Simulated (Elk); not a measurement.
**TiS2: what the settings do to the optical spectrum**

Settings are changed, step by step, from a base run on TiS2. The cell comes from an older database entry, whose edges can differ from later determinations, mostly by under a per cent.

Main program and level: Elk 11.2.3 (patched build); DFT, LDA, all-electron APW+lo, Dirac cores, scalar-relativistic bands, independent-particle optical response without local fields.

The database entry behind the starting cell is an old determination (1949), so it need not match the best structure at ambient conditions.

## (1) Set-up

The structure is trigonal, space group P-3m1 (No. 164). The conventional cell has a = 3.412 Å, b = 3.412 Å, c = 5.695 Å, α = 90.00°, β = 90.00°, γ = 120.00°. Nearest to Ti lie 6 S at 2.43 Å. Nearest to S lie 3 Ti at 2.43 Å. Farther neighbours and most contacts between anions are not listed.

## (2) Ground state

The self-consistent density comes first; it also tells whether there is a gap, which decides the occupations and the need for a Drude term.

This step: DFT, LDA, all-electron APW+lo, Dirac cores, scalar-relativistic bands, ground state (Elk 11.2.3 (patched build)).

Input file elk.in:

```
tasks
  0
  120

xctype
  3

nempty
  10

lorbcnd
  .true.

rgkmax
  7.0

swidth
  0.0018375

maxscl
  100

epsengy
  1e-05

sppath
  './'

avec
  6.4477455372 0.0000000000 0.0000000000
  -3.2238727686 5.5839114323 0.0000000000
  0.0000000000 0.0000000000 10.7619902797

atoms
  2
  'Ti.in'
  1
  0.0000000000 0.0000000000 0.0000000000   0.000 0.000 0.000
  'S.in'
  2
  0.6666666667 0.3333333333 0.7500000000   0.000 0.000 0.000
  0.3333333333 0.6666666667 0.2500000000   0.000 0.000 0.000

ngridk
  7 7 4

vkloff
  0.2500 0.5000 0.6250
```

Launch:

```console
$ OMP_NUM_THREADS=2 elk
```

Numbers of over 12 decimals in the logs are rounded to 6 here.

The program printed:

```text
┌─────────────────────────┐
│ Elk code version 11.2.3 │
└─────────────────────────┘

All units are atomic (Hartree, Bohr, etc.)

┌─────────────────────────────────────────────────┐
│ Ground-state run starting from atomic densities │
└─────────────────────────────────────────────────┘

Lattice vectors :
   6.447745537       0.000000000       0.000000000
  -3.223872769       5.583911432       0.000000000
   0.000000000       0.000000000       10.76199028

Reciprocal lattice vectors :
  0.9744778653      0.5626150579      -0.000000000
[...]
valence                     :    24.00000000
 interstitial                :    4.817397120
 muffin-tins (core leakage)
  species : 1 (Ti)
[...]
species : 2 (S)
   atom 1                    :    14.43636520     (  0.7799291795E-04)
   atom 2                    :    14.43636520     (  0.7799291795E-04)
 total in muffin-tins        :    49.18260288
 total calculated charge     :    53.99899997
 total charge                :    54.00000000
 error                       :   0.1000028521E-02

┌──────────────────────────────┐
│ Self-consistent loop stopped │
└──────────────────────────────┘

Wrote STATE.OUT
[key lines of the parts left out:]
total energy                :     -1648.1609187035
```

Elapsed: 84 s, on 2 threads of Arm Neoverse V2, shared host; peak memory 0.12 GiB; 2.8 min of CPU time.

Read-outs, printed or worked out from the files:

* total energy: -1648 Ha
* Fermi energy: 4.891 eV
* DOS at the Fermi level: 0.2200 states/eV/cell

There are states at the Fermi level within the smearing, so the occupations stay smeared and the carriers get a Drude term.

## (3) Independent particles

The spectrum is a sum over vertical transitions between filled and empty bands at the fixed density, so many empty bands are needed.

This step: DFT, LDA, all-electron APW+lo, Dirac cores, scalar-relativistic bands, independent-particle optical response without local fields (Elk 11.2.3 (patched build)).

elk.in, as its differences from that of step 2:

```diff
@@ -1,4 +1,10 @@
 tasks
-  0
-  120
+  121
+
+optcomp
+  1 1
+  3 3
+
+intraband
+  .true.
 
@@ -17,9 +23,7 @@
 swidth
-  0.0018375
+  0.0036749
 
-maxscl
-  100
-
-epsengy
-  1e-05
+wplot
+  400 100 0
+  0.0 0.73499
```

Launch:

```console
$ OMP_NUM_THREADS=2 elk
```

The program printed:

```text
┌─────────────────────────────────┐
│ Elk code version 11.2.3 started │
└─────────────────────────────────┘

┌────────────────────┐
│ Current task : 121 │
└────────────────────┘
Info(checkmt): changed muffin-tin radius of species 1 (Ti) from   2.4000 to   2.3703
Info(checkmt): changed muffin-tin radius of species 2 (S) from   2.2000 to   2.1728

Info(dielectric):
 dielectric tensor written to EPSILON_ij.OUT
 optical conductivity written to SIGMA_ij.OUT
 plasma frequency written to PLASMA_ij.OUT
 for components
  i = 1, j = 1
  i = 3, j = 3

┌──────────────────┐
│ Elk code stopped │
└──────────────────┘
```

Elapsed: 1.2 s, on 2 threads; peak memory 0.03 GiB.

Numbers from this step:

- Drude plasma energy, first axis: 1.749 eV

The Im ε has structure finer than the step of the table below, so its rows give means over 1 eV, whole bins alone (the curve runs from 0.300 to 20.0 eV). Peaks (eV: height): E ∥ x 1.2: 22.6, 1.8: 30.1, 4.3: 11.7, 9.4: 5.31; E ∥ z 1.3: 12.5, 4.1: 12.1, 4.9: 10.5, 9.0: 6.16.

Sum at mesh points, not converged in k. Table of Im ε by photon energy; means over each step:

```csv
photon energy (eV),E ∥ x,E ∥ z
1,16.4,8.71
2,16.5,6.12
3,8.70,5.27
4,10.8,10.5
5,8.04,8.84
6,4.63,5.42
7,2.02,3.61
8,2.23,3.62
9,4.15,5.27
10,4.37,4.21
11,3.39,3.55
12,3.01,3.26
13,2.43,2.31
14,1.79,1.65
15,1.02,0.908
16,0.646,0.580
17,0.457,0.423
18,0.360,0.450
19,0.275,0.332
```

## (4) Broadening, 0.5 eV

In Elk the same width broadens the lines, damps the carriers and smears the Fermi surface, so the Drude weight can move with it.

elk.in, as its differences from that of step 3:

```diff
@@ -23,3 +23,3 @@
 swidth
-  0.0036749
+  0.0183747
```

Launch:

```console
$ OMP_NUM_THREADS=2 elk
```

The program printed:

```text
┌─────────────────────────────────┐
│ Elk code version 11.2.3 started │
└─────────────────────────────────┘

┌────────────────────┐
│ Current task : 121 │
└────────────────────┘
Info(checkmt): changed muffin-tin radius of species 1 (Ti) from   2.4000 to   2.3703
Info(checkmt): changed muffin-tin radius of species 2 (S) from   2.2000 to   2.1728

Info(dielectric):
 dielectric tensor written to EPSILON_ij.OUT
 optical conductivity written to SIGMA_ij.OUT
 plasma frequency written to PLASMA_ij.OUT
 for components
  i = 1, j = 1
  i = 3, j = 3

┌──────────────────┐
│ Elk code stopped │
└──────────────────┘
```

It took 1.2 s on 2 threads; peak memory 0.03 GiB.

Read-outs, printed or worked out from the files:

* Drude plasma energy, first axis: 3.518 eV

The runs together, line E ∥ x. Im ε, E ∥ x against photon energy; read off at these points:

```
photon energy (eV)  base run  broadening, 0.5 eV
              0.50      4.63                29.9
              1.00      19.1                16.9
              1.15      22.6                16.8
              1.50      21.8                16.9
              1.75      30.1                16.1
              2.00      15.0                13.7
              2.50      7.75                9.68
              3.00      9.26                8.96
              3.50      10.4                9.28
              4.00      9.73                9.35
              4.30      11.7                9.17
              4.50      10.4                8.86
              5.00      8.20                7.40
              5.50      5.58                5.81
              6.00      4.88                4.69
              6.50      3.03                3.56
              7.00      1.89                2.74
              7.50      1.73                2.46
              8.00      2.05                2.64
              8.50      2.70                3.07
              9.00      4.39                3.78
              9.40      5.31                4.09
              9.50      5.02                4.09
             10.00      4.35                3.93
             10.50      4.32                3.67
             11.00      3.34                3.30
             11.50      3.34                3.12
             12.00      2.93                2.86
             12.50      2.81                2.60
             13.00      2.18                2.34
             13.50      2.51                2.14
             14.00      1.59                1.76
             14.50      1.42                1.43
             15.00     0.987                1.14
             15.50     0.842               0.920
             16.00     0.624               0.758
             16.50     0.501               0.638
             17.00     0.470               0.557
             17.50     0.419               0.492
             18.00     0.348               0.429
             18.50     0.339               0.378
             19.00     0.253               0.330
             19.50     0.220               0.287
```

The Drude plasma energy along the first axis goes from 1.75 to 3.52 eV, at about the same cost with the bands' step included (this step alone took 1.2 s, against 1.2 s).

## (5) Another setting tried

In this try the input is made faulty on purpose, to show what that does.

elk.in, as its differences from that of step 4:

```diff
@@ -4,4 +4,3 @@
 optcomp
-  1 1
-  3 3
+  1 4
 
@@ -23,3 +22,3 @@
 swidth
-  0.0183747
+  0.0036749
```

Launch:

```console
$ OMP_NUM_THREADS=2 elk
```

The program printed:

```text
┌─────────────────────────────────┐
│ Elk code version 11.2.3 started │
└─────────────────────────────────┘

Error(readinput): invalid optcomp : 1 4 1
```

The job ended after 0.02 s (2 threads; peak memory 0.03 GiB).

The input was rejected at the start.

The program's message: “Error(readinput): invalid optcomp : 1 4 1”

The fault put into the input: a tensor index that doesn't exist.

The cure is to go back to the base run's input.

## (6) What came out

* Drude plasma energy, first axis: 1.75 eV

In words: The Drude plasma energy along the first axis moves in “broadening, 0.5 eV” (+101 %). Along x the bare Drude plasma energy is 1.7 eV; Re ε first rises through zero at 0.34 eV, far lower, because interband transitions screen the carriers. Im ε is 9.2 there, so the loss peak at that energy is weak. The carriers' damping of 0.1 eV is typed, not computed; at 0.8 eV the carriers give 4 % of Im ε along the first axis; the rest comes from the sum over bands, which at low energy also holds close bands and the noise of the mesh. The run has no spin polarisation; magnetic order or correlation, untested here, could change the spectrum. In the base run the sum runs over mesh points 0.30 Å⁻¹ apart with no interpolation, so peaks are partly noise of the mesh, and the Drude plasma energy, a sum over the Fermi surface, isn't converged. Besides steps told in other documents, this task had 2 runs with a known fault of program or setting; those not told in a step above aren't shown.

[Machine, clock and banner lines and Python warnings are left out of the logs.]

[Logs are printed without paths, hosts, clocks, repeated set-up lines and the standing remarks that a program may print on its own settings, such as how far it seeks lower states.]

[Hosts, paths, dates, database ids (printed as entryN), source tags and the programs' standing remarks are cut or masked in the printed files.]
